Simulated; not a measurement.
**The substitutional impurity F_O in ZnO (P6_3mc) at charge 0**

How does the lattice of ZnO (P6_3mc) respond to F_O at charge 0, and which states lie at the filling edge? The model is a cell of 72 host atoms with 1 O taken out and 1 F put in.

Calculated with an electronic-structure code; plane-wave PAW DFT, r2SCAN; relaxation and single points of a defect supercell.

### 1. The starting structure

The cell holds 72 atoms: 36 Zn, 35 O and 1 F. Cell: a = 9.705 Å, b = 9.705 Å, c = 10.424 Å, α = 90.0°, β = 90.0°, γ = 120.0°. It derives from ZnO (space group P6_3mc). Nearest the centre at fractional (0.556, 0.444, 0.440): F35 at 0.00 Å, Zn30 at 1.97 Å, Zn62 at 1.97 Å, Zn38 at 1.97 Å, Zn33 at 1.98 Å, O32 at 3.21 Å, O28 at 3.21 Å, O64 at 3.21 Å.

Known beforehand: the electronic dielectric constant, (5.30, 5.30, 5.34), and the static one, (10.07, 10.07, 10.93), from a response run on this crystal (DFPT, PBEsol) at that run's own cell.

The cell's shortest repeat is 9.7 Å.

Spin is on, and the cell's moment is fixed at 1 μB.

### 2. Relaxing the atoms, r2SCAN

Random displacements of about 0.05 Å break the site symmetry at the start, so that the relaxation can reach a distorted minimum if there is one. Forces are taken at one point at (¼, ¼, ¼). The electron count is odd, so at least one spin is unpaired; this run locks the moment at 1 μB.

Contents of q0_M1.relax/input.yaml:

```yaml
crystal:
  lattice:
    - [9.70468648, 0.0, 0.0]
    - [-4.85234324, 8.40450503, 0.0]
    - [0.0, 0.0, 10.424417]
  atoms:
    - { symbol: Zn, position: [0.22222222, 0.11111111, 0.25020876] }
    - { symbol: Zn, position: [0.11111111, 0.22222222, 0.00020876] }
    - { symbol: O, position: [0.22222222, 0.11111111, 0.43994624] }
    - { symbol: O, position: [0.11111111, 0.22222222, 0.18994624] }
    - { symbol: Zn, position: [0.22222222, 0.11111111, 0.75020876] }
    - { symbol: Zn, position: [0.11111111, 0.22222222, 0.50020876] }
    - { symbol: O, position: [0.22222222, 0.11111111, 0.93994624] }
    - { symbol: O, position: [0.11111111, 0.22222222, 0.68994624] }
    - { symbol: Zn, position: [0.22222222, 0.44444444, 0.25020876] }
    - { symbol: Zn, position: [0.11111111, 0.55555556, 0.00020876] }
    - { symbol: O, position: [0.22222222, 0.44444444, 0.43994624] }
    - { symbol: O, position: [0.11111111, 0.55555556, 0.18994624] }
    - { symbol: Zn, position: [0.22222222, 0.44444444, 0.75020876] }
    - { symbol: Zn, position: [0.11111111, 0.55555556, 0.50020876] }
    - { symbol: O, position: [0.22222222, 0.44444444, 0.93994624] }
    - { symbol: O, position: [0.11111111, 0.55555556, 0.68994624] }
    - { symbol: Zn, position: [0.22222222, 0.77777778, 0.25020876] }
    - { symbol: Zn, position: [0.11111111, 0.88888889, 0.00020876] }
    - { symbol: O, position: [0.22222222, 0.77777778, 0.43994624] }
    - { symbol: O, position: [0.11111111, 0.88888889, 0.18994624] }
    - { symbol: Zn, position: [0.22222222, 0.77777778, 0.75020876] }
    - { symbol: Zn, position: [0.11111111, 0.88888889, 0.50020876] }
    - { symbol: O, position: [0.22222222, 0.77777778, 0.93994624] }
    - { symbol: O, position: [0.11111111, 0.88888889, 0.68994624] }
    - { symbol: Zn, position: [0.55555556, 0.11111111, 0.25020876] }
    - { symbol: Zn, position: [0.44444444, 0.22222222, 0.00020876] }
    - { symbol: O, position: [0.55555556, 0.11111111, 0.43994624] }
    - { symbol: O, position: [0.44444444, 0.22222222, 0.18994624] }
    - { symbol: Zn, position: [0.55555556, 0.11111111, 0.75020876] }
    - { symbol: Zn, position: [0.44444444, 0.22222222, 0.50020876] }
    - { symbol: O, position: [0.55555556, 0.11111111, 0.93994624] }
    - { symbol: O, position: [0.44444444, 0.22222222, 0.68994624] }
    - { symbol: Zn, position: [0.55555556, 0.44444444, 0.25020876] }
    - { symbol: Zn, position: [0.44444444, 0.55555556, 0.00020876] }
    - { symbol: F, position: [0.55555556, 0.44444444, 0.43994624] }
    - { symbol: O, position: [0.44444444, 0.55555556, 0.18994624] }
    - { symbol: Zn, position: [0.55555556, 0.44444444, 0.75020876] }
    - { symbol: Zn, position: [0.44444444, 0.55555556, 0.50020876] }
    - { symbol: O, position: [0.55555556, 0.44444444, 0.93994624] }
    - { symbol: O, position: [0.44444444, 0.55555556, 0.68994624] }
    - { symbol: Zn, position: [0.55555556, 0.77777778, 0.25020876] }
    - { symbol: Zn, position: [0.44444444, 0.88888889, 0.00020876] }
    - { symbol: O, position: [0.55555556, 0.77777778, 0.43994624] }
    - { symbol: O, position: [0.44444444, 0.88888889, 0.18994624] }
    - { symbol: Zn, position: [0.55555556, 0.77777778, 0.75020876] }
    - { symbol: Zn, position: [0.44444444, 0.88888889, 0.50020876] }
    - { symbol: O, position: [0.55555556, 0.77777778, 0.93994624] }
    - { symbol: O, position: [0.44444444, 0.88888889, 0.68994624] }
    - { symbol: Zn, position: [0.88888889, 0.11111111, 0.25020876] }
    - { symbol: Zn, position: [0.77777778, 0.22222222, 0.00020876] }
    - { symbol: O, position: [0.88888889, 0.11111111, 0.43994624] }
    - { symbol: O, position: [0.77777778, 0.22222222, 0.18994624] }
    - { symbol: Zn, position: [0.88888889, 0.11111111, 0.75020876] }
    - { symbol: Zn, position: [0.77777778, 0.22222222, 0.50020876] }
    - { symbol: O, position: [0.88888889, 0.11111111, 0.93994624] }
    - { symbol: O, position: [0.77777778, 0.22222222, 0.68994624] }
    - { symbol: Zn, position: [0.88888889, 0.44444444, 0.25020876] }
    - { symbol: Zn, position: [0.77777778, 0.55555556, 0.00020876] }
    - { symbol: O, position: [0.88888889, 0.44444444, 0.43994624] }
    - { symbol: O, position: [0.77777778, 0.55555556, 0.18994624] }
    - { symbol: Zn, position: [0.88888889, 0.44444444, 0.75020876] }
    - { symbol: Zn, position: [0.77777778, 0.55555556, 0.50020876] }
    - { symbol: O, position: [0.88888889, 0.44444444, 0.93994624] }
    - { symbol: O, position: [0.77777778, 0.55555556, 0.68994624] }
    - { symbol: Zn, position: [0.88888889, 0.77777778, 0.25020876] }
    - { symbol: Zn, position: [0.77777778, 0.88888889, 0.00020876] }
    - { symbol: O, position: [0.88888889, 0.77777778, 0.43994624] }
    - { symbol: O, position: [0.77777778, 0.88888889, 0.18994624] }
    - { symbol: Zn, position: [0.88888889, 0.77777778, 0.75020876] }
    - { symbol: Zn, position: [0.77777778, 0.88888889, 0.50020876] }
    - { symbol: O, position: [0.88888889, 0.77777778, 0.93994624] }
    - { symbol: O, position: [0.77777778, 0.88888889, 0.68994624] }
  host:
    repeats: [3, 3, 2]
    atoms:
      - { symbol: Zn, position: [0.66666667, 0.33333333, 0.50041752] }
      - { symbol: Zn, position: [0.33333333, 0.66666667, 0.00041752] }
      - { symbol: O, position: [0.66666667, 0.33333333, 0.87989248] }
      - { symbol: O, position: [0.33333333, 0.66666667, 0.37989248] }
basis:
  ecutwfc: 500
  xc_grid: 2
hamiltonian:
  xc: r2scan
  pseudopotentials: { kind: paw, paw: { folder: soft_1 } }
kpoints:
  mp_grid: { grid: [1, 1, 1], shift: [0.25, 0.25, 0.25] }
magnetization:
  spin_polarized: true
  initial_magnetization: 1
  spin_locking: { lock_magnetization: hard }
scf:
  occupations: { method: fixed }
  max_iter: 60
output:
  forces: true
  charged_corrections:
    epsilon: [5.3, 5.3, 5.34]
    static_epsilon: [10.07, 10.07, 10.93]
    defect_position: [0.555556, 0.444444, 0.439946]
relax:
  f_tol: 0.02
  max_steps: 80
  random_displacement: { amplitude: 0.05, seed: 9249 }
checkpoint:
  write: "../q0_M1.relax.run"
  compress: false
  write_wavefunctions: true
  write_every: 100000
```

Launch:

```console
$ dft run input.yaml --threads 4 --pin off --max-ram 15073MiB --backend cpu --events-out ev --progress --plain --runs-dir out
```

Numbers of over 12 decimals in the logs are rounded to 6 here.

The program printed:

```text
[... repeated set-up lines and file paths are left out, and long positions are rounded to six places ...]
Warning: This run holds its total moment fixed (magnetization.spin_locking.lock_magnetization: hard) and mixes its density by anderson or broyden (scf.mixing.algorithm, typed or taken by auto). [...]
Engine: dft, aarch64-unknown-linux-gnu
Pseudopotentials: kind: paw
Pseudopotential: Zn, paw, valence charge 12, recommended cutoff 500 eV (meta_gga), soft_1/Zn.paw
Pseudopotential: O, paw, valence charge 6, recommended cutoff 500 eV (meta_gga), soft_1/O.paw
Pseudopotential: F, paw, valence charge 7, recommended cutoff 500 eV (meta_gga), soft_1/F.paw
Functional definition: r2SCAN
  parameter k0 = 0.174
  parameter k1 = 0.065
  parameter a1 = 4.9479
  exchange = r2scan_x(k0 = k0, k1 = k1, a1 = a1)
  correlation = r2scan_c
Crystal: 72 atoms, lattice volume = 850.248 Å³
Basis set: ecut = 500 eV, 21561 PW (Γ), exchange–correlation on 144×144×160 points (8 copies of the dense FFT grid, shifted against one another)
Bands: 397, of which v1, the nominal top of the filled ones, is band 325 counted from 1 (324 counted from 0)
Symmetry: 1 space group operations
k-points: 1
Non-local potential: Zn, projectors of the file, l = 0: 2, l = 1: 2, l = 2: 3, l = 3: 1
Non-local potential: O, projectors of the file, l = 0: 2, l = 1: 2, l = 2: 1
Non-local potential: F, projectors of the file, l = 0: 2, l = 1: 2, l = 2: 1
PAW form: soft (Blöchl's): semilocal exchange-correlation on the pseudo side does not see the compensation charge
PAW frozen core: Zn, regenerated for the run's functional (the file was generated under x = pbe(κ = 0.804, μ = 0.219515), c = pbe(β = 0.066725))
PAW frozen core: O, regenerated for the run's functional (the file was generated under x = pbe(κ = 0.804, μ = 0.219515), c = pbe(β = 0.066725))
PAW frozen core: F, regenerated for the run's functional (the file was generated under x = pbe(κ = 0.804, μ = 0.219515), c = pbe(β = 0.066725))
PAW one-centre angular grid: Zn, 590 points (default); XC on 160 Gauss nodes
PAW one-centre angular grid: O, 302 points (default); XC on 160 Gauss nodes
PAW one-centre angular grid: F, 302 points (default); XC on 160 Gauss nodes
Initial density: superposition of atomic densities (chi_scale 0.1, normalization cell, long waves kept (reshape's long-wave potential 0.36 eV rms))
Starting moments: Σ|m| = 1 μB on 72 of 72 sites
Initial wavefunctions: pseudopotential atomic-orbital guess
Functional: x = r2scan, c = r2scan; τ floored in thin density (d = 2e-4 eV/Å³)
SCF iter   1: F=—  HF=-140484.438446 eV  |F-HF|=—  |Δ(HF+E_count)|=         —  Δρ=7.14e-2 (↑6.88e-2 ↓7.14e-2)  dr2=1.14e2  dr2_τ=6.09e-1  dr2_m=1.71e-2  M=1.000 μB ∫|m|=1.000 μB  β_m=1.20  ethr=3.10e-3  ⟨swp⟩=4.0  Hψ=2902  notcnv=0  defer=140
preconditioner: auto → Resta (q_TF=auto, 2.608 Å⁻¹)  ε∞=5.7  [insulator: Δε(μ)=0.825 eV  Ē_g=14.976 eV  n_scr=242 (ndim 8)  ℏωp=32.4 eV  f_vac=0.000  ε∞_Penn≈5.7]
spin=Collinear: Resta preconditioning applied to the charge; magnetization (m = ρ↑ − ρ↓) channel mixes plain (no charge-response kernel on spin).
SCF iter   2: F=—  HF=-140461.763935 eV  |F-HF|=—  |Δ(HF+E_count)|=    2.27e1  Δρ=3.37e-2 (↑3.37e-2 ↓3.34e-2)  dr2=2.80e1  dr2_τ=1.60e-1  dr2_m=3.81e-3  M=1.000 μB ∫|m|=1.022 μB  β_m=1.20  ethr=3.10e-3  ⟨swp⟩=3.0  Hψ=1533  notcnv=0  defer=140  κ⁻¹=1.0e0(r=1)
SCF iter   3: F=—  HF=-140457.827762 eV  |F-HF|=—  |Δ(HF+E_count)|=    3.94e0  Δρ=1.38e-2 (↑1.36e-2 ↓1.38e-2)  dr2=7.11e0  dr2_τ=3.96e-2  dr2_m=2.36e-3  M=1.000 μB ∫|m|=1.036 μB  β_m=1.20  ethr=3.10e-3  ⟨swp⟩=2.0  Hψ=1452  notcnv=0  defer=138  κ⁻¹=6.6e-2(r=2)
SCF iter   4: F=—  HF=-140456.634548 eV  |F-HF|=—  |Δ(HF+E_count)|=    1.19e0  Δρ=6.23e-3 (↑6.09e-3 ↓6.23e-3)  dr2=1.44e0  dr2_τ=1.17e-2  dr2_m=6.53e-4  M=1.000 μB ∫|m|=1.044 μB  β_m=1.20  ethr=1.10e-3  ⟨swp⟩=3.5  Hψ=1520  notcnv=0  defer=139  κ⁻¹=8.9e-3(r=3)
SCF iter   5: F=—  HF=-140456.814891 eV  |F-HF|=—  |Δ(HF+E_count)|=   1.80e-1  Δρ=4.02e-3 (↑4.02e-3 ↓3.84e-3)  dr2=2.84e-1  dr2_τ=2.02e-3  dr2_m=6.11e-4  M=1.000 μB ∫|m|=1.049 μB  β_m=1.20  ethr=2.21e-4  ⟨swp⟩=3.0  Hψ=1421  notcnv=0  defer=141  κ⁻¹=1.1e-3(r=4)
SCF iter   6: F=—  HF=-140456.952017 eV  |F-HF|=—  |Δ(HF+E_count)|=   1.37e-1  Δρ=1.83e-3 (↑1.75e-3 ↓1.83e-3)  dr2=6.53e-2  dr2_τ=5.37e-4  dr2_m=3.71e-4  M=1.000 μB ∫|m|=1.051 μB  β_m=1.20  ethr=4.38e-5  ⟨swp⟩=3.0  Hψ=1524  notcnv=0  defer=141  κ⁻¹=4.2e-4(r=5)
SCF iter   7: F=—  HF=-140456.921591 eV  |F-HF|=—  |Δ(HF+E_count)|=   3.04e-2  Δρ=6.76e-4 (↑6.64e-4 ↓6.76e-4)  dr2=1.25e-2  dr2_τ=1.38e-4  dr2_m=2.13e-5  M=1.000 μB ∫|m|=1.051 μB  β_m=1.20  ethr=1.01e-5  ⟨swp⟩=3.0  Hψ=1317  notcnv=0  defer=141  κ⁻¹=4.5e-5(r=6)
SCF iter   8: F=—  HF=-140456.918655 eV  |F-HF|=—  |Δ(HF+E_count)|=   2.94e-3  Δρ=4.50e-4 (↑4.50e-4 ↓4.12e-4)  dr2=2.34e-3  dr2_τ=2.19e-5  dr2_m=2.32e-5  M=1.000 μB ∫|m|=1.050 μB  β_m=1.20  ethr=1.93e-6  ⟨swp⟩=2.0  Hψ=1313  notcnv=0  defer=141  κ⁻¹=2.5e-5(r=7)
SCF iter   9: F=—  HF=-140456.926771 eV  |F-HF|=—  |Δ(HF+E_count)|=   8.12e-3  Δρ=3.82e-4 (↑3.75e-4 ↓3.82e-4)  dr2=1.84e-3  dr2_τ=1.40e-5  dr2_m=7.19e-7  M=1.000 μB ∫|m|=1.050 μB  β_m=1.20  ethr=3.61e-7  ⟨swp⟩=2.0  Hψ=1313  notcnv=0  defer=141  κ⁻¹=2.4e-6(r=8)
[...]
relax step   2: F+E_penalty+E_count = -140457.77821190 eV  Δ(F+E_penalty+E_count) = -8.479e-1 eV  max|allowed force component| = 1.224e0 eV/Å  Δτ_max = 0.0612 Å  (7 SCF iters, dr2 threshold 1.00e-4 eV, accepted)
relax step   3: F+E_penalty+E_count = -140458.42392273 eV  Δ(F+E_penalty+E_count) = -6.457e-1 eV  max|allowed force component| = 5.405e-2 eV/Å  Δτ_max = 0.1209 Å  (8 SCF iters, dr2 threshold 9.37e-5 eV, accepted)
relax step   4: F+E_penalty+E_count = -140458.42392939 eV  Δ(F+E_penalty+E_count) = -6.652e-6 eV  max|allowed force component| = 5.427e-2 eV/Å  Δτ_max = 0.0000 Å  (7 SCF iters, accepted)
[...]
relax step   5: F+E_penalty+E_count = -140458.42741410 eV  Δ(F+E_penalty+E_count) = -3.485e-3 eV  max|allowed force component| = 1.631e-2 eV/Å  Δτ_max = 0.0171 Å  (9 SCF iters, accepted)
NSCF: frozen V_eff on 1 k-points
the band table was solved once a step of the walk had ended and its energy, with any forces and stress, was formed, with the checks that follow a solve (3115 applications of the Hamiltonian). They found nothing against the state; [...]
iter 1 solved again at ethr=5.96e-12 eV; its pass at ethr=3.10e-3 eV (dr2=3.87e-8 eV) is discarded
SCF iter   1: F=—  HF=-140458.427414 eV  |F-HF|=—  |Δ(HF+E_count)|=         —  Δρ=1.58e-6 (↑1.49e-6 ↓1.58e-6)  dr2=3.86e-8  dr2_τ=6.74e-10  dr2_m=5.78e-10  M=1.000 μB ∫|m|=1.042 μB  β_m=1.20  ethr=5.96e-12  ⟨swp⟩=2.0  Hψ=2812  notcnv=0
SCF iter   2: F=-140458.427414 eV  HF=-140458.427414 eV  |F-HF|=2.68e-8  |Δ(HF+E_count)|=   2.56e-8  Δρ=1.12e-6 (↑1.12e-6 ↓1.12e-6)  dr2=2.35e-8  dr2_τ=3.42e-10  dr2_m=2.72e-11  M=1.000 μB ∫|m|=1.042 μB  ethr=5.95e-12  ⟨swp⟩=2.0  Hψ=1451  notcnv=0
SCF 6 converged in 2 iterations: F = -140458.427414 eV  dr2 = 2.35e-8
NSCF: frozen V_eff on 1 k-points
the band table was solved once a step of the walk had ended and its energy, with any forces and stress, was formed, with the checks that follow a solve (2246 applications of the Hamiltonian). They found nothing against the state; [...]
SCF converged after 2 iterations
Stability not checked: this state was not tested for a lower state beside it, because the mixer in use, unlike msr1, does not test its closes by its own steps (another_mixer; see scf.mixing.algorithm and scf.lower_state_search)
Magnetization: 1.0000 μB (325.0000 up, 324.0000 down)
Absolute magnetization: 1.0576 μB (∫|ρ↑−ρ↓|, with the PAW one-centre terms)
Spin contamination: 0.0002 ħ² per cell (⟨S²⟩ above its minimum at these occupations)
Per-site moments (μB) at R_I (Å): [(0.00167455, 0.809058), (0.00157885, 0.810619), (0.012322, 0.793716), [... 69 left out ...]
Free energy (F): -140458.427414 eV
Harris-Foulkes:  -140458.427414 eV  (|F-HF|=2.68e-8)
Internal energy: -140458.427414 eV  (E = F + TS)
E sigma→0 (E₀):  -140458.427414 eV
Fermi energy:    9.424524 (↑ 9.424524, ↓ 6.721880) eV
--- Per-component energies (eV) ---
  E_band       = 830.442533
  E_kinetic    = 11374.956840
  E_local      = -80301.782480  (includes V_loc(G=0)·N_el)
  E_nonlocal   = 31845.852384
  E_hartree    = 30289.376097
  E_xc         = -5052.142387
  E_vxc        = -5498.270788  (∫ρ·V_xc dr)
  E_paw        = -75046.617132  (= ΣΔE_a)
  E_vpaw       = -17493.794121  (= ΣTr[D̂ρ^β])
  E_aug_tail   = 0.011643  (compensation charges beyond the density's cutoff)
  E_vtau       = 324.720350  (kinetic-family band-sum trace: ∫τ·v_τ [+ j·A + Jᵃ·Aᵃ] dr)
  E_ewald      = -53560.358841
  E_core_change = -7.723538  (= ΣΔE_core)
  E_smearing   = -0.000000  (= −TS)
  E_closure    = 0.000000  (closes the sum)
  Σ components = -140458.427414   (vs F -140458.427414, Δ=0.00e0)
--- Forces (eV/Å), atoms counted from 1 ---
  atom   1  Zn     0.00147908     0.00233607    -0.00691052
  atom   2  Zn    -0.00227517     0.00321162    -0.00622947
  [... 25 atoms left out ...]
  atom  28  O     -0.00085388    -0.00136807     0.00325488
  [... 1 atom left out ...]
  atom  30  Zn    -0.00160515     0.00407327     0.00279396
  [... 1 atom left out ...]
  atom  32  O     -0.00198968    -0.00056756    -0.00547767
  atom  33  Zn    -0.00737838     0.00513805    -0.01603946
  [... 1 atom left out ...]
  atom  35  F      0.00590164    -0.00279382     0.01081946
  [... 2 atoms left out ...]
  atom  38  Zn    -0.00180439    -0.00393255     0.00603200
  [... 1 atom left out ...]
  atom  40  O     -0.00140155    -0.00198855    -0.00569417
  [... 19 atoms left out ...]
  atom  60  O     -0.00007651     0.00232748     0.00611276
  [... 1 atom left out ...]
  atom  62  Zn    -0.00290107    -0.00448869     0.00146607
  [... 1 atom left out ...]
  atom  64  O     -0.00176659     0.00089606    -0.00567424
  [... 8 atoms left out ...]
  max |Σ_I F_I| component: 2.04e-2 eV/Å
--- Band table (eV) ---
  k-point 0 ↑: bands = ["-18.1585", "-12.1269", "-12.0153", "-12.0057", [... 389 left out ...] "17.7459", "17.7879", "17.8057", "17.8250"]
  k-point 0 ↓: bands = ["-18.1451", "-12.1031", "-11.9913", "-11.9819", [... 389 left out ...] "17.7814", "17.8189", "17.8354", "17.8564"]
--- Relaxed structure (5 steps of the walk, 5 accepted, 0 SCFs on fresh bases) ---
  F+E_penalty+E_count = -140458.42741410 eV   max|allowed force component| = 1.631e-2 eV/Å
  atoms:
    - { symbol: Zn, position: [0.221313, 0.110167, 0.249049] }
    - { symbol: Zn, position: [0.111029, 0.221729, 0.000263] }
    [... 25 atoms left out ...]
    - { symbol: O, position: [0.444517, 0.220935, 0.191226] }
    [... 1 atom left out ...]
    - { symbol: Zn, position: [0.434886, 0.201679, 0.506475] }
    [... 1 atom left out ...]
    - { symbol: O, position: [0.445337, 0.222827, 0.691135] }
    - { symbol: Zn, position: [0.556199, 0.444156, 0.231375] }
    [... 1 atom left out ...]
    - { symbol: F, position: [0.556276, 0.444109, 0.440559] }
    [... 2 atoms left out ...]
    - { symbol: Zn, position: [0.434992, 0.565593, 0.506435] }
    [... 1 atom left out ...]
    - { symbol: O, position: [0.445373, 0.555028, 0.691158] }
    [... 19 atoms left out ...]
    - { symbol: O, position: [0.779423, 0.555894, 0.191246] }
    [... 1 atom left out ...]
    - { symbol: Zn, position: [0.798976, 0.565681, 0.506662] }
    [... 1 atom left out ...]
    - { symbol: O, position: [0.777550, 0.554988, 0.691313] }
    [... 8 atoms left out ...]
```

Run time: 7.1 min. Hardware: 4 threads of Arm Neoverse V2, shared host; peak memory 5.1 GiB; 28 min of CPU time.

The steps of the relaxation:

```tsv
step	energy less that of the first step (eV)	largest force component (eV/Å)
1	0.0000	1.9684
2	-0.8479	1.2244
3	-1.4937	0.0541
4	-1.4937	0.0543
5	-1.4971	0.0163
```

The atoms that moved most (Å, from the sites as typed, ahead of the random displacement, the mean shift of all atoms taken out):

```tsv
atom	dx	dy	dz	length
Zn33	0.001	-0.001	-0.199	0.199
Zn62	0.149	0.087	0.065	0.185
Zn30	0.000	-0.171	0.063	0.182
Zn38	-0.148	0.086	0.062	0.182
O39	0.000	0.000	0.029	0.029
Zn37	0.000	0.000	0.028	0.028
Zn34	-0.017	0.009	-0.012	0.023
Zn26	-0.001	-0.018	-0.011	0.021
```

The largest force component ends at 0.0163 eV/Å, within the tolerance of 0.02 eV/Å. The energy fell by 1.50 eV, counted from the randomly displaced start.

Neighbours of F35 at the end:

```tsv
atom	distance (Å)
Zn30	2.150
Zn38	2.153
Zn62	2.153
Zn33	2.181
O60	3.205
O28	3.205
O32	3.207
O36	3.207
O64	3.208
O40	3.209
O27	3.231
O59	3.231
O11	3.232
O3	3.233
O67	3.233
O43	3.233
```

(Continued in part 2 of 2.)

[Logs are printed without paths, hosts, clocks, repeated set-up lines and the standing remarks that a program may print on its own settings, such as how far it seeks lower states.]

[Hosts, paths, dates, database ids (printed as entryN), source tags and the programs' standing remarks are cut or masked in the printed files.]

[A defect's name tells the site on which it was built; relaxed atoms can leave that site.]

[For some hosts the program warned that the k-mesh of the response run may be too coarse for force constants and the static dielectric constant; such warnings are not shown here.]
